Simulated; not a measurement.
# Monolayer NiC2S2N2: surface electronic structure, part 2 of 4

Aim: the bands that angle-resolved photoemission would see on monolayer NiC2S2N2, and the vacuum level.

DFT, PBE, plane-wave PAW, default files, scalar-relativistic.

So far. Step 2 (The crystal that the slab is cut from): This run is spin-polarised, with a net moment of 2.00 μB a cell.

**4. Layer-resolved bands, DOS and potential**

The main run: bands along the zone's path, the projected DOS and the planar potential.

input.yaml reads:

```yaml
crystal:
  lattice:
    - [5.5563795281, -1.0e-10, 0.0]
    - [4.377881482, 3.4216234728, 0.0]
    - [0.0, 0.0, 17.989046587]
  atoms:
    - { symbol: S, position: [0.4003878328, 0.4003878325, 0.5847779882] }
    - { symbol: C, position: [0.5551324852, 0.5551324849, 0.5686959488] }
    - { symbol: "N", position: [0.6644441562, 0.664444156, 0.5550941405] }
    - { symbol: Ni, position: [0.8235434774, 0.8235434771, 0.5], spin: 1.0 }
    - { symbol: "N", position: [0.9826427986, 0.9826427983, 0.4449058595] }
    - { symbol: C, position: [0.0919544697, 0.0919544694, 0.4313040512] }
    - { symbol: S, position: [0.246699122, 0.2466991217, 0.4152220118] }
magnetization:
  spin_polarized: true
kpoints:
  mp_grid: { grid: [8, 8, 1] }
scf:
  occupations: { method: fermi_dirac, width: 0.02 }
  n_extra_bands: 9
hamiltonian:
  xc: pbe
  pseudopotentials: { kind: paw }
output:
  forces: true
  write_potential: true
  volumetric_format: []
  efg: { contact_densities: true }
  dos:
    projected: true
    de: 0.05
    e_range: [-30, 12]
    method: { smearing: { sigma: 0.12, scheme: gaussian } }
  eigenstates:
    kpoints:
      - [0.5, 0.0, 0.0]
      - [0.46428571, 0.0, 0.0]
      - [0.42857143, 0.0, 0.0]
      - [0.39285714, 0.0, 0.0]
      - [0.35714286, 0.0, 0.0]
      - [0.32142857, 0.0, 0.0]
      # [... 40 more points ...]
      - [0.03846154, -0.03846154, 0.0]
      - [0.01923077, -0.01923077, 0.0]
    e_range: [-8.0, 6.0]
    unfold:
      supercell_matrix: [[1, 0, 0], [0, 1, 0], [0, 0, 1]]
      layers:
        axis: 3
        edges: [0.192865, 0.426667, 0.466646, 0.533354, 0.573332, 0.807135]
```

Command:

```sh
> dft run input.yaml --threads 4 --pin off --max-ram 12288MiB --backend cpu --events-out ev --progress --plain --runs-dir out
```

Numbers of over 12 decimals in the logs are rounded to 6 here.

The log of the run:

```text
[...]
Crystal: 7 atoms, lattice volume = 342.005 Å³
Basis set: ecut = 420 eV, 6687 PW (Γ), exchange–correlation on 80×80×250 points (8 copies of the dense FFT grid, shifted against one another)
Bands: 33, of which v1, the nominal top of the filled ones, is band 24 counted from 1 (23 counted from 0)
Symmetry: 4 space group operations
[...]
k-points: 21 of 64
[...]
Starting moments: Σ|m| = 1 μB on 1 of 7 sites
[...]
SCF iter   1: F=—  HF=-8914.968454 eV  |F-HF|=—  |Δ(HF+E_count)|=         —  Δρ=3.84e-2 (↑3.45e-2 ↓3.84e-2)  dr2=1.27e1  dr2_m=1.39e0  M=2.000 μB ∫|m|=2.037 μB  β_m=0.30  ethr=3.10e-3  ⟨swp⟩=8.2  Hψ=7201  notcnv=0
[...]
SCF iter  13: F=-8912.098951 eV  HF=-8912.098951 eV  |F-HF|=6.55e-9  |Δ(HF+E_count)|=  3.47e-10  Δρ=1.06e-6 (↑4.76e-7 ↓1.06e-6)  dr2=6.55e-9  dr2_m=3.44e-10  M=2.000 μB ∫|m|=2.168 μB  ethr=3.35e-11  ⟨swp⟩=15.0  Hψ=10568  notcnv=0
SCF 1 converged in 13 iterations: F = -8912.098951 eV  dr2 = 6.55e-9
[...]
SCF converged after 13 iterations
Magnetization: 2.0000 μB (25.0000 up, 23.0000 down)
Absolute magnetization: 2.1688 μB (∫|ρ↑−ρ↓|, with the PAW one-centre terms)
[...]
Per-site moments (μB) at R_I (Å): [(0.073958, 0.681219), (-0.0048721, 0.484404), (0.054790, 0.484404), (1.308233, 0.801641), (0.054790, 0.484404), (-0.0048721, 0.484404), (0.073958, 0.681219)]
Free energy (F): -8912.098951 eV
[...]
Internal energy: -8912.098951 eV  (E = F + TS)
E sigma→0 (E₀):  -8912.098951 eV
Fermi energy:    -2.013101 eV
[...]
--- Forces (eV/Å), atoms counted from 1 ---
  atom   1  S     -0.00108927    -0.00037517     0.07743396
  atom   2  C     -0.01437714    -0.00495187     0.05100309
  atom   3  N      0.01021383     0.00351791     0.02556981
  atom   4  Ni     0.00000000     0.00000000     0.00000000
  atom   5  N     -0.01021383    -0.00351791    -0.02556981
  atom   6  C      0.01437714     0.00495187    -0.05100309
  atom   7  S      0.00108927     0.00037517    -0.07743396
  max |Σ_I F_I| component: 0.00e0 eV/Å
--- PAW observables at the nuclei: V_zz in 10²¹ V/m², potentials from the cell's mean, atoms counted from 1 ---
  atom   1  S  V_zz =   +19.872441   η = 0.1573   by run symmetry: allowed
            electrostatic potential = -1622.373239 V   contact ρ = 19769.958818 e/Å³   contact ρ_s (e/Å³): all electrons +1.106985, valence +1.138204
  atom   2  C  V_zz =    -2.475892   η = 0.0432   by run symmetry: allowed
[...]
atom   3  N  V_zz =    -3.091447   η = 0.1127   by run symmetry: allowed
[...]
atom   4  Ni V_zz =    -4.047998   η = 0.1163   by run symmetry: allowed
[...]
atom   5  N  V_zz =    -3.091447   η = 0.1127   by run symmetry: allowed
[...]
atom   6  C  V_zz =    -2.475892   η = 0.0432   by run symmetry: allowed
[...]
atom   7  S  V_zz =   +19.872441   η = 0.1573   by run symmetry: allowed
[...]
--- Band table (eV; the first three rows and the last of 42) ---
  k-point 0 ↑: bands = [... 20 lower, -4.2591, -4.2516, -4.2317, -2.3621, -2.3323, 1.1756, 1.4920, 1.9854, ... 5 higher]
  k-point 1 ↑: bands = [... 20 lower, -4.2568, -4.0947, -3.8341, -2.6146, -2.3276, 1.2410, 1.6163, 2.1501, ... 5 higher]
  k-point 2 ↑: bands = [... 20 lower, -4.2744, -4.0687, -3.6255, -2.9418, -2.4140, 1.3385, 1.6906, 2.0247, ... 5 higher]
  k-point 20 ↓: bands = [... 20 lower, -3.4024, -3.1840, -2.8899, -1.3138, -1.2576, 1.6726, 1.8694, 2.0851, ... 5 higher]
```

Run time: 14 s. Hardware: 4 threads of AMD EPYC 9R14 (Zen 4), shared host; peak memory 1.1 GiB.

Numbers from this step:

```
free energy                                    : -8912.0990 eV
Fermi energy                                   : -2.013 eV
gap by band count                              : 0.6387 eV
site moments                                   : 0.07396, -0.004872, 0.05479, 1.308, 0.05479, -0.004872, 0.07396 μB
zero of energy                                 : Fermi level
share of occupied states in no projected shell : 0.0089 of the occupied states in the window
DOS at the Fermi level                         : 0.0044 states/eV/cell
```

A(k,E), total, spin up over k along the path and E. Zero: Fermi level.

Ten even steps from '0' (0.1 eV⁻¹) to '9' (6.5 eV⁻¹), each cell a mean:
```
011244544565444310000000134444
222344444435444443322222245444
334543333223454443332335654333
321001112211000012233331000112
000000000000000000000000000000
000000000000000000000000000000
000000000000000000000000000000
000000000000000000000000000000
000000000000000000000000000000
222222333343222321122333222333
222221000002444333322111221000
012222210243233334433222333210
864444579734555544444444334579
122333331233111122222332223331
444455322332111111233234555322
233322334322333344333333332344
222233332344444433333222223332
222111234322233321112222211234
334555422332222234432223455432
433221111112100001234444422111
222111111112344433222221111111
111000000000122233332211000000
```
Columns: k along the path (Å⁻¹) from 0 to 3.25 (not evenly spaced); rows upwards: E (eV) from -7.7 to 4.96.

A(k,E), total, spin dn over k along the path and E. Zero: Fermi level.

Ten even steps from '0' (0.07 eV⁻¹) to '9' (4.63 eV⁻¹), each cell a mean:
```
111257766799677410011110135666
445676555546667887554333577555
566654555543444433444578755555
221000011110000002333310000011
000000000000000000000000000000
000000000000000000000000000000
112233333321000000000012233233
443212233335555543445543222233
001111000000000012210000111000
000000000001111111000000000000
566666655666677766655666666655
544333456545887776677544434456
345544566676222123211233333566
222368765532222233444333468765
565531111123322233455666531001
112233444432222111100122333444
554433223334566555556543333223
111134666643333431100122334566
678875433354322335655556666433
333333333334311122334556433333
332000000001355554454310000000
332100000001456666532232100000
```
Columns: k along the path (Å⁻¹) from 0 to 3.25 (not evenly spaced); rows upwards: E (eV) from -7.7 to 4.96.

A(k,E), top over k along the path and E. Zero: Fermi level.

Ten even steps from '0' (0.03 eV⁻¹) to '9' (2.30 eV⁻¹), each cell a mean:
```
112478766799888621000000146666
444566777766656765443333467777
445555555544444433333457755555
321001111211000001233321000111
000000000000000000000000000000
000000000000000000000000000000
000000000000000000000000000000
000000000011111110001100000000
000000000000000000000000000000
111111111122211211011111111111
111111000012444433221111111000
111111111122333333332111111111
332222356532111111111122222356
112234432221000011222322234432
444332211122111111233334433211
112222333222111122111222222333
433333222334444444444432233222
222112333322222221111122222333
344554322233222234433333444322
332222111122100011123344322211
222100000011344444333321000000
221100000000233344432221100000
```
Columns: k along the path (Å⁻¹) from 0 to 3.25 (not evenly spaced); rows upwards: E (eV) from -7.7 to 4.96.

A(k,E), middle over k along the path and E. Zero: Fermi level.

Ten even steps from '_' (0.05 eV⁻¹) to '@' (4.14 eV⁻¹), each cell a mean:
```
__________....____............________________________..____
................____....::::::------::::..................__
::::::::::::::..........::::::............::::--::::::::::..
....______________....______________........________________
____________________________________________________________
____________________________________________________________
......::::::::::::::::..______________________..::::::::::::
----::..............::------------::::--------::............
____........______________________......________........____
::::::::::::--::::------......::::::::::::::::::::::::::::::
************++++++++++++++++++++++++++++****##********++++++
++++++++++++++++++++++++**####**######%%##**++********++++++
@@%%######**##%%@@%%############****++++++**##****++++##%%@@
::------==++++==--==++==--::::--====--------------==++++==--
--==========::::::::------::::::::::--====----==++====::::::
....::::....::::::::..::--------------::::::::::::....::::::
....................::::::::::::::::::::::..................
......____....::::::..............________........__....::::
::::::------::::..::::............::::........::::----::::..
..........................__________....::::::::::::........
......__________________....................________________
________________________......::........____________________
```
Columns: k along the path (Å⁻¹) from 0 to 3.25 (not evenly spaced); rows upwards: E (eV) from -7.7 to 4.96.

Peaks of A(k,E) at the labelled points: for each region the eleven nearest the zero at most, each over 6 % of that point's highest, and the highest may be left out; weight and spread sum the levels within three half widths or 0.3 eV, so near peaks share levels. Peaks of the spectral function, the first 40 of 132 rows:

```
point  weight on  E (eV)  A (1/eV)  weight near the peak  rms spread of levels (eV)
    S      total    -3.5     9.814                     4                      0.078
    S      total   -2.58      4.79                     2                      0.119
    S      total   -2.22     10.81                     5                      0.111
    S      total    -1.3     7.334                     3                      0.085
    S      total    -0.9     3.983                     1                          0
    S      total   -0.48     3.641                     1                          0
    S      total    0.52     3.492                     1                          0
    S      total    0.94     3.479                     1                          0
    S      total    3.22     7.382                     3                      0.071
    S      total    3.56     4.819                     3                      0.213
    S      total    3.84     6.103                     3                      0.144
    S        top    -3.5     1.696                 0.724                      0.083
    S        top   -2.58     0.679                 0.214                      0.101
    S        top    -2.2     1.183                 0.596                      0.115
    S        top   -2.02     1.083                 0.545                        0.1
    S        top   -1.32     0.326                 0.105                      0.075
    S        top   -0.88     0.489                 0.132                          0
    S        top   -0.48      0.56                  0.16                          0
    S        top    0.52     0.317                 0.087                          0
    S        top    0.94     0.369                 0.105                          0
    S        top     3.2     1.495                 0.608                      0.071
    S        top    3.56     0.937                 0.599                      0.216
    S     middle   -3.48      3.04                 1.126                      0.062
    S     middle   -2.56     2.419                  2.06                      0.123
    S     middle   -2.24     6.512                 2.835                      0.087
    S     middle    -1.3     5.798                 2.442                      0.086
    S     middle    -0.9     2.116                 0.497                          0
    S     middle   -0.48     1.661                 0.439                          0
    S     middle    0.52      2.24                 0.653                          0
    S     middle    0.94     2.131                 0.619                          0
    S     middle    3.24     1.174                 0.451                      0.072
    S     middle    3.56     1.027                   0.6                      0.204
    S     middle    3.84     1.107                 0.589                      0.149
    Γ      total   -3.36     4.004                     1                          0
    Γ      total   -2.94     4.379                     2                      0.136
    Γ      total   -2.68     4.933                     2                      0.136
    Γ      total   -2.24     15.11                     7                      0.108
    Γ      total   -1.52     4.972                     3                      0.106
    Γ      total   -1.32     7.156                     3                      0.106
    Γ      total   -0.34     6.459                     2                      0.015
```

The DOS has structure finer than the step of the table below, so its rows give means over 1 eV, whole bins alone (the curve runs from -20.6 to 4.78 eV). Peaks (eV: height): total -18.3: 8.06, -14.7: 8.27, -2.2: 7.31, -1.4: 7.29; Ni 3d -3.7: 1.86, -2.2: 4.89, -1.4: 5.12, 0.5: 1.71; S 3p -3.3: 2.15, -2.6: 1.95, -2.0: 1.50, -0.9: 1.78; N 2p -5.8: 2.37, -4.3: 2.02, -3.3: 1.38, 3.4: 1.77; C 2p -14.7: 2.47, -5.9: 2.00, -4.3: 2.52, 3.9: 2.56.

* holds the states left over by the projection beside any projected weight of its own. The DOS by E, zero at the Fermi level; means over each step; 7 of 10 lines; values in states/eV/cell:

```
E (eV)    total    Ni 3d    S 3p     N 2p    C 2p    S 3s     N 2s
   -20        0        0       0        0       0       0        0
   -19     1.65  0.00414  0.0337    0.151   0.171  0.0524    0.708
   -18     2.35  0.00669  0.0359    0.216   0.268  0.0632     1.05
   -17        0        0       0        0       0       0        0
   -16   1.8e-4        0  5.4e-6        0  4.8e-5  8.9e-5   4.0e-6
   -15     3.49   0.0135   0.116   0.0165    1.03    1.85    0.113
   -14    0.515  0.00345  0.0178  0.00103   0.156   0.275   0.0178
   -13        0        0       0        0       0       0        0
   -12        0        0       0        0       0       0        0
   -11        0        0       0        0       0       0        0
   -10        0        0       0        0       0       0        0
    -9    0.709   0.0296   0.142    0.214  0.0220  0.0485   0.0680
    -8     2.91    0.163   0.633    0.817   0.104   0.429    0.329
    -7     2.28    0.150   0.688    0.513   0.293   0.341    0.108
    -6     4.85    0.238   0.869     1.80    1.34   0.175    0.283
    -5     3.25    0.245   0.739    0.976    1.10  0.0615   0.0538
    -4     3.91    0.769   0.824     1.24   0.952  0.0415  0.00568
    -3     4.17     1.41    1.61    0.819   0.148  0.0689   0.0107
    -2     4.86     2.81    1.28    0.456   0.207  0.0312   0.0122
    -1     4.54     2.53    1.29    0.465   0.124  0.0170   0.0537
     0     1.09    0.521   0.363    0.142  0.0178  0.0105   0.0248
     1     1.43    0.837   0.285    0.156  0.0385  0.0139   0.0524
     2  0.00358  0.00218  6.8e-4   3.4e-4  2.8e-5  4.9e-5   1.9e-4
     3     2.22   0.0424   0.137    0.689   0.890  0.0171   0.0255
     4     5.62    0.126   0.756     1.44    2.08  0.0429   0.0465
```

Sums over each group's atoms; a table of it gives point samples, which can step over narrow peaks. Table of DOS of the group by E, zero at the Fermi level; 7 of 14 lines; values in states/eV:

```
E (eV)  layer 2: Ni 3d  layer 1: S 3p  layer 3: S 3p  layer 1: N 2p  layer 3: N 2p  layer 1: C 2p  layer 3: C 2p
   -20               0              0              0              0              0              0              0
   -19          4.6e-4        0.00157        0.00157        0.00699        0.00699        0.00770        0.00770
   -18         0.00133        0.00329        0.00329         0.0217         0.0217         0.0273         0.0273
   -17               0              0              0              0              0              0              0
   -16               0              0              0              0              0              0              0
   -15         0.00438         0.0460         0.0460         0.0111         0.0111          0.406          0.406
   -14          2.3e-5         4.4e-5         4.4e-5              0              0         3.7e-4         3.7e-4
   -13               0              0              0              0              0              0              0
   -12               0              0              0              0              0              0              0
   -11               0              0              0              0              0              0              0
   -10               0              0              0              0              0              0              0
    -9          0.0251         0.0760         0.0760          0.105          0.105         0.0104         0.0104
    -8           0.211          0.327          0.327          0.511          0.511         0.0452         0.0452
    -7          0.0861          0.315          0.315          0.119          0.119          0.112          0.112
    -6           0.274          0.523          0.523           1.04           1.04          0.870          0.870
    -5           0.211          0.261          0.261          0.303          0.303          0.359          0.359
    -4           0.508          0.176          0.176          0.371          0.371          0.195          0.195
    -3            1.11          0.711          0.711          0.345          0.345         0.0522         0.0522
    -2            2.28          0.717          0.717          0.248          0.248         0.0889         0.0889
    -1            2.38          0.742          0.742          0.270          0.270         0.0413         0.0413
     0          0.0169        0.00795        0.00795        0.00310        0.00310         2.3e-4         2.3e-4
     1            1.11          0.158          0.158          0.103          0.103         0.0274         0.0274
     2               0              0              0              0              0              0              0
     3          0.0136         0.0330         0.0330          0.214          0.214          0.274          0.274
     4           0.133          0.387          0.387          0.754          0.754           1.10           1.10
```

Simulated valence spectra by photon energy, shown to 13 eV, since a deeper line would dwarf them at some energies; the 100 % can be that line's tail at the edge; this run's widths, added to any smearing of the DOS itself: Gaussian 0.6 eV, Lorentzian 0.05 eV plus 0.05 an eV of depth. The intensity by binding energy, zero at the Fermi level; values in % of the maximum within 13 eV:

```
binding energy (eV)  21.2 eV  150 eV  600 eV  1486.7 eV  5414.7 eV
               -1.0    0.850   0.975   0.964       1.15      0.985
               -0.5     1.34    1.64    1.62       1.86       1.39
                0.0     6.62    8.25    8.14       9.06       5.44
                0.5     29.7    38.8    38.2       41.7       22.8
                1.0     42.9    81.0    80.7       82.7       37.8
                1.5     43.7    96.8    96.8       96.9       41.5
                2.0     46.9    89.4    89.1       90.7       42.1
                2.5     50.2    85.7    85.2       88.3       45.0
                3.0     55.4    56.9    55.2       61.4       40.4
                3.5     64.2    51.3    48.4       54.6       39.4
                4.0     72.1    35.2    30.7       34.7       25.6
                4.5     94.8    27.6    21.6       26.9       24.0
                5.0     74.9    23.0    18.6       25.1       26.9
                5.5     89.4    26.9    22.0       33.6       44.0
                6.0     95.1    29.4    24.6       39.9       57.3
                6.5     63.3    25.2    23.8       43.2       72.6
                7.0        -    19.5    20.7       40.9       76.1
                7.5        -    19.5    21.8       45.9       89.5
                8.0        -    21.1    23.3       48.7       95.5
                8.5        -    14.0    15.0       31.0       61.6
                9.0        -    6.90    7.39       15.3       30.9
                9.5        -    2.78    3.02       6.28       12.7
               10.0        -    1.47    1.64       3.49       7.07
               10.5        -    1.08    1.25       2.78       5.80
               11.0        -   0.936    1.14       2.66       5.77
               11.5        -   0.914    1.18       2.90       6.52
               12.0        -   0.992    1.35       3.52       8.20
               12.5        -    1.21    1.75       4.77       11.5
```

[end of part 2 of 4]

[Logs are printed without paths, hosts, clocks, repeated set-up lines and the standing remarks that a program may print on its own settings, such as how far it seeks lower states.]

[Hosts, paths, dates, database ids (printed as entryN), source tags and the programs' standing remarks are cut or masked in the printed files.]

[Maps of the electrostatic potential energy from the program leave out the sawtooth potential of an applied field or a dipole correction, so their vacuum need not be flat; work functions include it.]
